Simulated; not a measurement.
# Collinear magnetic orders of EuTaNO2, part 2 of 2

Wanted: the moments of EuTaNO2 and the energy of each order that was tried.

Plane-wave spin-polarised DFT; first run at PBEsol with U = 6 eV on Eu f; each input names its own settings.

So far. Step 3 (Run 2 (antiferro q=(1/2,1/2,1/2) +−)): The run ends antiferromagnetic, with moments up to 6.85 μB, 0.109 meV an atom above the first run in free energy. Step 4 (Order 3, typed as antiferro q=(0,1/2,0) +−): The run ends antiferromagnetic, with moments up to 6.85 μB, 0.224 meV an atom above the first run in free energy.

## Step 5: Order 4, typed as antiferro q=(0,0,1/2) +−

Level of this step: PBEsol with U = 6 eV on Eu f; plane-wave spin-polarised DFT, collinear, default PAW files, self-consistent single point.

This order needs a doubled cell of 10 atoms.

This run holds the same structure in another cell (b 8.069 → 4.035 Å, c 4.109 → 8.219 Å).

Input file input.yaml:

```yaml
crystal:
  lattice:
    - [4.03464, 0.0, 0.0]
    - [0.0, 4.03464, 0.0]
    - [0.0, 0.0, 8.218794]
  atoms:
    - { symbol: Eu, position: [0.0, 0.0, 0.0], spin: 7.0 }
    - { symbol: Eu, position: [0.0, 0.0, 0.5], spin: -7.0 }
    - { symbol: Ta, position: [0.5, 0.5, 0.25] }
    - { symbol: Ta, position: [0.5, 0.5, 0.75] }
    - { symbol: "N", position: [0.5, 0.5, 0.0] }
    - { symbol: "N", position: [0.5, 0.5, 0.5] }
    - { symbol: O, position: [0.5, 0.0, 0.25] }
    - { symbol: O, position: [0.5, 0.0, 0.75] }
    - { symbol: O, position: [0.0, 0.5, 0.25] }
    - { symbol: O, position: [0.0, 0.5, 0.75] }
magnetization:
  spin_polarized: true
kpoints:
  mp_grid: { grid: [8, 8, 4] }
hamiltonian:
  xc: pbesol
  hubbard:
    sites: [{ species: Eu, l: f, u_eff: 6.0 }]
    projectors: ortho-atomic
scf:
  occupations: { method: fermi_dirac, width: 0.05 }
  lower_state_search: "off"
checkpoint:
  write: ground.run
  compress: false
  write_wavefunctions: false
  write_every: 100000
```

The run is started by

```console
$ dft run input.yaml --threads 4 --pin off --max-ram 8192MiB --backend cpu --events-out ev --progress --plain --runs-dir out
```

Numbers of over 12 decimals in the logs are rounded to 6 here.

The log of the run:

```text
[...]
Crystal: 10 atoms, lattice volume = 133.788 Å³
Basis set: ecut = 420 eV, 2619 PW (Γ)
Bands: 65, of which v1, the nominal top of the filled ones, is band 47 counted from 1 (46 counted from 0)
Symmetry: 16 space group operations
[...]
k-points: 45 of 256
[...]
Starting moments: Σ|m| = 14 μB on 2 of 10 sites
[...]
Free energy (F): -39955.304641 eV
[...]
Internal energy: -39955.303773 eV  (E = F + TS)
E sigma→0 (E₀):  -39955.304207 eV
Entropy (-TS):   -0.000867 eV (-0.087 meV/atom)
Fermi energy:    13.211622 eV
[...]
Occupation matrices written to <dir>
[key lines of the parts left out:]
SCF converged after 14 iterations
Magnetization: 0.0000 μB (47.0000 up, 47.0000 down)
```

Elapsed: 12 s, on 4 threads of Arm Neoverse V1, shared host; peak memory 1 GiB; 47 s of CPU time.

The run ends antiferromagnetic, with moments up to 6.85 μB, 0.391 meV an atom above the first run in free energy.

## Step 6: Run 5 (antiferro q=(1/2,1/2,0) +−)

This order needs a doubled cell of 10 atoms.

This run holds the same structure in another cell (a 4.035 → 8.069 Å, b 4.035 → 5.706 Å, c 8.219 → 4.109 Å, γ 90.0 → 45.0°).

input.yaml, the sections that differ from step 5:

```yaml
crystal:
  lattice:
    - [8.06928, 0.0, 0.0]
    - [4.03464, 4.03464, 0.0]
    - [0.0, 0.0, 4.109397]
  atoms:
    - { symbol: Eu, position: [0.0, 0.0, 0.0], spin: 7.0 }
    - { symbol: Eu, position: [0.5, 0.0, 0.0], spin: -7.0 }
    - { symbol: Ta, position: [0.0, 0.5, 0.5] }
    - { symbol: Ta, position: [0.5, 0.5, 0.5] }
    - { symbol: "N", position: [0.0, 0.5, 0.0] }
    - { symbol: "N", position: [0.5, 0.5, 0.0] }
    - { symbol: O, position: [0.25, 0.0, 0.5] }
    - { symbol: O, position: [0.75, 0.0, 0.5] }
    - { symbol: O, position: [0.75, 0.5, 0.5] }
    - { symbol: O, position: [0.25, 0.5, 0.5] }
kpoints:
  mp_grid: { grid: [4, 8, 8] }
# magnetization, hamiltonian, scf, checkpoint: as in step 5
```

The log of the run:

```text
[...]
Crystal: 10 atoms, lattice volume = 133.788 Å³
Basis set: ecut = 420 eV, 2617 PW (Γ)
Bands: 65, of which v1, the nominal top of the filled ones, is band 47 counted from 1 (46 counted from 0)
Symmetry: 16 space group operations
[...]
k-points: 45 of 256
[...]
Starting moments: Σ|m| = 14 μB on 2 of 10 sites
[...]
Free energy (F): -39955.305087 eV
[...]
Internal energy: -39955.304395 eV  (E = F + TS)
E sigma→0 (E₀):  -39955.304741 eV
Entropy (-TS):   -0.000692 eV (-0.069 meV/atom)
Fermi energy:    13.206244 eV
[...]
Occupation matrices written to <dir>
[key lines of the parts left out:]
SCF converged after 14 iterations
Magnetization: 0.0000 μB (47.0000 up, 47.0000 down)
```

Wall time 12 s (4 threads); peak memory 1 GiB.

The run ends antiferromagnetic, with moments up to 6.85 μB, 0.346 meV an atom above the first run in free energy.

## Step 7: Ranking

Lowest of the starts tried; no proof of the ground state. Ranking, by row:

| typed order | final state | order kept | energy over the lowest (meV an atom) | energy (meV a magnetic atom) | largest moment (μB) | net moment (μB a cell) | atoms |
| --- | --- | --- | --- | --- | --- | --- | --- |
| ferro + | ferromagnetic | yes | 0 | 0 | 6.848 | 6.999 | 5 |
| antiferro q=(1/2,1/2,1/2) +- | antiferromagnetic | yes | 0.109 | 0.547 | 6.845 | 0 | 10 |
| antiferro q=(0,1/2,0) +- | antiferromagnetic | yes | 0.224 | 1.118 | 6.848 | 0 | 10 |
| antiferro q=(1/2,1/2,0) +- | antiferromagnetic | yes | 0.346 | 1.732 | 6.846 | 0 | 10 |
| antiferro q=(0,0,1/2) +- | antiferromagnetic | yes | 0.391 | 1.956 | 6.847 | 0 | 10 |

## Step 8: Do the couplings give these energies?

Couplings from a run on the lowest state (constrained moments), the nearest shells, then any above a tenth of the largest J:

| pair | distance (Å) | mean J (meV) | range within the shell (meV) |
| --- | --- | --- | --- |
| Eu–Eu | 4.03 | 0.136 | 0 |
| Eu–Eu | 4.11 | 0.186 | 0 |
| Eu–Eu | 5.71 | 0.0382 | 0 |
| Eu–Eu | 5.76 | 0.105 | 0 |
| Eu–Eu | 7.03 | -0.00862 | 0 |
| Eu–Eu | 8.07 | -0.00996 | 0 |
| Eu–Eu | 8.22 | 0.0162 | 0 |
| Eu–Eu | 9.02 | 6.9e-4 | 0 |

With E = −Σ J e·e over ordered pairs, summed pair by pair out to 11.41 Å, the orders cost (meV a magnetic atom):

| typed order | self-consistent | from the couplings |
| --- | --- | --- |
| ferro + | 0.0 | 0.0 |
| antiferro q=(1/2,1/2,1/2) +- | 0.5 | 1.7 |
| antiferro q=(0,1/2,0) +- | 1.1 | 1.6 |
| antiferro q=(1/2,1/2,0) +- | 1.7 | 2.8 |
| antiferro q=(0,0,1/2) +- | 2.0 | 2.3 |

## Step 9: Summary of results

```
lowest state found                : ferromagnetic (typed ferro +)
largest site moment in that state : 6.85 μB
net moment a cell in that state   : 7 μB
next state                        : antiferromagnetic, 0.547 meV a magnetic atom higher
```

Of the runs that finished, the ferromagnetic state from the start «ferro +» lies lowest, with moments up to 6.85 μB, 0.55 meV a magnetic atom below the next, an antiferromagnetic state. The two lowest states lie so close that the mesh, the functional or spin–orbit coupling could swap them. The moments on Eu change by no more than 1 % between the orders, so they keep their size. The couplings rank the orders otherwise than the self-consistent runs; why was not tested.

What this leaves open: Only 5 distinct end states were reached, which is no proof of the ground state: further patterns and wavevectors are not in the ranking. The cell is a computed entry of a database, at its computed volume; whether it is the phase that this substance takes at low temperature was not checked, so the results belong to this structure alone. The program's own search for lower states was off in the run that this rests on. The 4f shell is half filled, so it carries no orbital moment to first order.

[Logs and program files are shortened in this print: banners, set-up blocks, solver, clock and traceback lines can be left out without a mark of their own.]

[Logs are printed without paths, hosts, clocks, repeated set-up lines and the standing remarks that a program may print on its own settings, such as how far it seeks lower states.]

[Hosts, paths, dates, database ids (printed as entryN), source tags and the programs' standing remarks are cut or masked in the printed files.]

[Where a cell is said to come from a database of computed structures, the database is the Materials Project.]
